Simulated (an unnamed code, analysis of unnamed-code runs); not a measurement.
## KAuF4 (I4/mcm): the host for defect calculations

Aim: the runs on the perfect crystal KAuF4 (I4/mcm) that a defect calculation needs first.

Method: plane-wave PAW DFT, PBEsol; relaxation of the host's cell and atoms, in the first sound run; inputs show where later runs differ, in the unnamed code.

Most raw output is cut from this account.

### Step 1. The starting structure

The structure is tetragonal, space group I4/mcm (No. 140). The conventional cell has a = 6.005 Å, b = 6.005 Å, c = 11.328 Å, α = 90.00°, β = 90.00°, γ = 90.00°. Nearest to K lie 8 F at 2.69 Å. Au has 4 F at 1.94 Å nearest. F has 1 Au at 1.94 Å and 2 K at 2.69 Å nearest. Farther neighbours and most contacts between anions are not listed.

### Step 2. Host cell relaxation

Lattice and positions are set free, within the symmetry that the program keeps.

Input file cell/input.yaml:

```yaml
crystal:
  lattice:
    - [-3.002541, 3.002541, 5.6639012]
    - [3.002541, -3.002541, 5.6639012]
    - [3.002541, 3.002541, -5.6639012]
  atoms:
    - { symbol: K, position: [0.75, 0.75, 0.0] }
    - { symbol: K, position: [0.25, 0.25, 0.0] }
    - { symbol: Au, position: [0.0, 0.5, 0.5] }
    - { symbol: Au, position: [0.5, 0.0, 0.5] }
    - { symbol: F, position: [0.95683831, 0.45683831, 0.17378484] }
    - { symbol: F, position: [0.71694653, 0.21694653, 0.17378484] }
    - { symbol: F, position: [0.04316169, 0.54316169, 0.82621516] }
    - { symbol: F, position: [0.54316169, 0.71694653, 0.5] }
    - { symbol: F, position: [0.28305347, 0.78305347, 0.82621516] }
    - { symbol: F, position: [0.78305347, 0.95683831, 0.5] }
    - { symbol: F, position: [0.45683831, 0.28305347, 0.5] }
    - { symbol: F, position: [0.21694653, 0.04316169, 0.5] }
basis:
  ecutwfc: 420
  xc_grid: 2
hamiltonian:
  xc: pbesol
kpoints:
  mp_grid: { grid: [7, 7, 7] }
scf:
  occupations: { method: fixed }
  max_iter: 100
relax:
  f_tol: 0.005
  max_steps: 60
  cell: {}
output:
  forces: true
  stress: true
checkpoint:
  write: "../cell.run"
  compress: false
  write_wavefunctions: false
  write_every: 100000
```

Started as:

```console
dft run input.yaml --threads 4 --pin off --max-ram 7536MiB --backend cpu --events-out ev --progress --plain --runs-dir out
```

Elapsed: 10 s, on 4 threads of AMD EPYC 9R45, shared host; peak memory 0.95 GiB; 40 s of CPU time.

Step by step:

| step | energy less that of the first step (eV) | largest force component (eV/Å) | pressure (GPa) | volume (Å³) |
| --- | --- | --- | --- | --- |
| 1 | 0.0000 | 0.1687 | -0.50 | 204.25 |
| 2 | -0.0023 | 0.0242 | -0.26 | 207.47 |
| 3 | -0.0053 | 0.0040 | 0.02 | 206.76 |
| 4 | -0.0144 | 0.0042 | 0.11 | 206.76 |
| 5 | -0.0123 | 0.0012 | 0.02 | 207.45 |
| 6* | -0.0148 | 0.0012 | 0.03 | 207.45 |

Relaxation steps marked * repeat the geometry before them on a plane-wave basis chosen anew for their cell, so energy and pressure can jump there. The log counts 2 steps on a newly chosen plane-wave basis, not all of them marked here; energy and pressure can jump at such steps.

The run keeps the 16 symmetry operations that it works with, so distortions that break them were not tested.

| conventional cell, symmetrised | before | after | change |
| --- | --- | --- | --- |
| a (Å) | 6.005 | 6.051 | +0.8 % |
| b (Å) | 6.005 | 6.051 | +0.8 % |
| c (Å) | 11.328 | 11.333 | +0.0 % |
| volume (Å³/atom) | 17.02 | 17.29 | +1.6 % |

The atoms that moved most (Å, as changes of fractional coordinates times the final cell):

| atom | dx | dy | dz | length |
| --- | --- | --- | --- | --- |
| F12 | -0.014 | 0.014 | 0.006 | 0.021 |
| F11 | -0.014 | 0.014 | -0.006 | 0.021 |
| F6 | 0.014 | 0.014 | 0.006 | 0.021 |
| F5 | 0.014 | 0.014 | -0.006 | 0.021 |
| F9 | -0.014 | -0.014 | -0.006 | 0.021 |
| F7 | -0.014 | -0.014 | 0.006 | 0.021 |
| F10 | 0.014 | -0.014 | -0.006 | 0.021 |
| F8 | 0.014 | -0.014 | 0.006 | 0.021 |

Numbers from this step:

```
pressure : 0.02668 GPa
```

The relaxation ends with a largest force component of 0.0012 eV/Å and a pressure of 0.03 GPa.

### Step 3. Dielectric tensors of the host

The response to a uniform electric field gives the electronic dielectric tensor.

This step: plane-wave PAW DFPT, PBEsol; dielectric tensors, Born charges and zone-centre modes of the host (unnamed code).

Input file eps/input.yaml:

```yaml
crystal:
  lattice:
    - [-3.0252500916, 3.0252500916, 5.6667284181]
    - [3.0252500916, -3.0252500916, 5.6667284181]
    - [3.0252500916, 3.0252500916, -5.6667284181]
  atoms:
    - { symbol: K, position: [0.75, 0.75, 0.0] }
    - { symbol: K, position: [0.25, 0.25, 0.0] }
    - { symbol: Au, position: [0.0, 0.5, 0.5] }
    - { symbol: Au, position: [0.5, 0.0, 0.5] }
    - { symbol: F, position: [0.9586833815, 0.4586833815, 0.1784695135] }
    - { symbol: F, position: [0.719786132, 0.219786132, 0.1784695135] }
    - { symbol: F, position: [0.0413166185, 0.5413166185, 0.8215304865] }
    - { symbol: F, position: [0.5413166185, 0.719786132, 0.5] }
    - { symbol: F, position: [0.280213868, 0.780213868, 0.8215304865] }
    - { symbol: F, position: [0.780213868, 0.9586833815, 0.5] }
    - { symbol: F, position: [0.4586833815, 0.280213868, 0.5] }
    - { symbol: F, position: [0.219786132, 0.0413166185, 0.5] }
basis:
  ecutwfc: 420
hamiltonian:
  xc: pbesol
kpoints:
  mp_grid: { grid: [6, 6, 6] }
scf:
  occupations: { method: fixed }
  max_iter: 100
phonons:
  method: dfpt
  dielectric: true
  rigid_motions: translations
```

Run time: 3.2 min. Hardware: 4 threads; peak memory 5.1 GiB.

Electronic dielectric tensor:

```
2.29 0.00 0.00
0.00 2.29 0.00
0.00 0.00 2.43
```

Static dielectric tensor:

```
4.58 0.00 0.00
0.00 4.58 0.00
0.00 0.00 4.68
```

The principal values of the electronic dielectric tensor are 2.29, 2.29 and 2.43. The principal values of the static dielectric tensor are 4.58, 4.58 and 4.68.

### Step 4. Primitive cell on a dense mesh

A dense mesh gives the host's converged energy, against which the supercell's sampling is tested.

This step: plane-wave PAW DFT, PBEsol; single point of the host's primitive cell on a dense mesh (unnamed code).

dense/input.yaml, as its differences from eps/input.yaml of step 3:

```diff
@@ -20,2 +20,3 @@
   ecutwfc: 420
+  xc_grid: 2
 hamiltonian:
@@ -23,9 +24,5 @@
 kpoints:
-  mp_grid: { grid: [6, 6, 6] }
+  mp_grid: { grid: [7, 7, 7] }
 scf:
-  occupations: { method: fixed }
-  max_iter: 100
-phonons:
-  method: dfpt
-  dielectric: true
-  rigid_motions: translations
+  occupations: { method: fermi_dirac, width: 0.01 }
+  max_iter: 80
```

Elapsed: 1.6 s, on 4 threads; peak memory 0.89 GiB; 6.1 s of CPU time.

### Step 5. Self-consistent run

This step: plane-wave PAW DFT, PBEsol; single point of the defect-free supercell, a test of its k-points (unnamed code).

System of this step: KAuF4 (I4/mcm). The cell holds 48 atoms: 8 K, 8 Au and 32 F. Cell: a = 8.557 Å, b = 8.557 Å, c = 11.333 Å, α = 90.0°, β = 90.0°, γ = 90.0°.

Input file pristine.sampling/input.yaml:

```yaml
crystal:
  lattice:
    - [6.0505001831, 6.0505001831, 0.0]
    - [-6.0505001831, 6.0505001831, 0.0]
    - [0.0, 0.0, 11.3334568362]
  atoms:
    - { symbol: K, position: [0.0, 0.0, 0.75] }
    - { symbol: K, position: [0.0, 0.5, 0.25] }
    - { symbol: K, position: [0.5, 0.0, 0.25] }
    - { symbol: K, position: [0.5, 0.5, 0.75] }
    - { symbol: K, position: [0.0, 0.0, 0.25] }
    - { symbol: K, position: [0.0, 0.5, 0.75] }
    - { symbol: K, position: [0.5, 0.0, 0.75] }
    - { symbol: K, position: [0.5, 0.5, 0.25] }
[... 36 atom lines left out ...]
    - { symbol: F, position: [0.25, 0.0892347567, 0.8805513752] }
    - { symbol: F, position: [0.25, 0.5892347567, 0.3805513752] }
    - { symbol: F, position: [0.75, 0.0892347567, 0.3805513752] }
    - { symbol: F, position: [0.75, 0.5892347567, 0.8805513752] }
basis:
  ecutwfc: 420
  xc_grid: 2
hamiltonian:
  xc: pbesol
kpoints:
  mp_grid: { grid: [1, 1, 1] }
scf:
  occupations: { method: fermi_dirac, width: 0.01 }
  max_iter: 80
```

Wall time 1.1 s (4 threads); peak memory 1 GiB.

Numbers from this step:

```
energy over dense mesh : -0.001202 eV/atom
```

### Step 6. Defect free supercell relaxed from its symmetric sites

This cell, the one that will hold the defects, is built from the relaxed host. Its coarser k-points can move the atoms a little, so it is relaxed from the symmetric sites, as the reference for the test of stability.

This step: plane-wave PAW DFT, PBEsol; relaxation of the defect-free supercell from its symmetric sites (unnamed code).

pristine.symmetric/input.yaml, as its differences from pristine.sampling/input.yaml of step 5:

```diff
@@ -64 +64,12 @@
   max_iter: 80
+output:
+  forces: true
+relax:
+  f_tol: 0.01
+  max_steps: 60
+  escape_saddle: false
+checkpoint:
+  write: "../pristine.symmetric.run"
+  compress: false
+  write_wavefunctions: false
+  write_every: 100000
```

Run time: 1.9 s. Hardware: 4 threads; peak memory 1 GiB.

No atom moved by 0.005 Å in the relaxation.

### Step 7. Defect free supercell relaxed from displaced atoms

This step: plane-wave PAW DFT, PBEsol; relaxation of the defect-free supercell from random displacements, a test of the host's stability (unnamed code).

pristine.rattled/input.yaml, as its differences from pristine.symmetric/input.yaml of step 6:

```diff
@@ -68,6 +68,6 @@
   f_tol: 0.01
-  max_steps: 60
-  escape_saddle: false
+  max_steps: 120
+  random_displacement: { amplitude: 0.08, seed: 57 }
 checkpoint:
-  write: "../pristine.symmetric.run"
+  write: "../pristine.rattled.run"
   compress: false
```

Run time: 7.5 s. Hardware: 4 threads; peak memory 1 GiB; 27 s of CPU time.

The steps of the relaxation:

| step | energy less that of the first step (eV) | largest force component (eV/Å) |
| --- | --- | --- |
| 1 | 0.0000 | 3.7155 |
| 2 | -1.4108 | 0.6526 |
| 3 | -1.5187 | 0.0138 |
| 4 | -1.5187 | 0.0139 |
| 5 | -1.5199 | 0.0016 |
| 6 | -1.5200 | 0.0013 |

The relaxation ends 32 meV an atom lower than the displaced start, with a largest force component of 0.0013 eV/Å.

### Step 8. What came out

| Property | Result |
| --- | --- |
| primitive cell vectors, lengths | 7.100, 7.100, 7.100 Å |
| electronic dielectric constant | principal values (2.29, 2.29, 2.43) |
| static dielectric constant | principal values (4.58, 4.58, 4.68) |
| gap on the k-mesh of the response run (PBEsol) | 2.47 eV |
| supercell relaxed in its symmetry less the displaced and relaxed one | 0.000 eV |
| energy an atom at the zone centre alone less that on the dense mesh | -0.001 eV |

Step 7: The energy fell by 1.520 eV from the randomly displaced start; against the sites as typed, F21 ends farthest off, by 0.01 Å, once the mean shift is taken out. The displaced cell ends within 0.01 eV of the symmetric one relaxed in its symmetry, so no lower structure shows in this supercell. The k-mesh can miss the band edges, so this gap is an upper bound at this level. All at zero temperature.

[Logs are printed without paths, hosts, clocks, repeated set-up lines and the standing remarks that a program may print on its own settings, such as how far it seeks lower states.]

[Hosts, paths, dates, database ids (printed as entryN), source tags and the programs' standing remarks are cut or masked in the printed files.]

[Runs of the host that timed out are not shown.]

[For some hosts the program warned that the k-mesh of the response run may be too coarse for force constants and the static dielectric constant; such warnings are not always shown.]
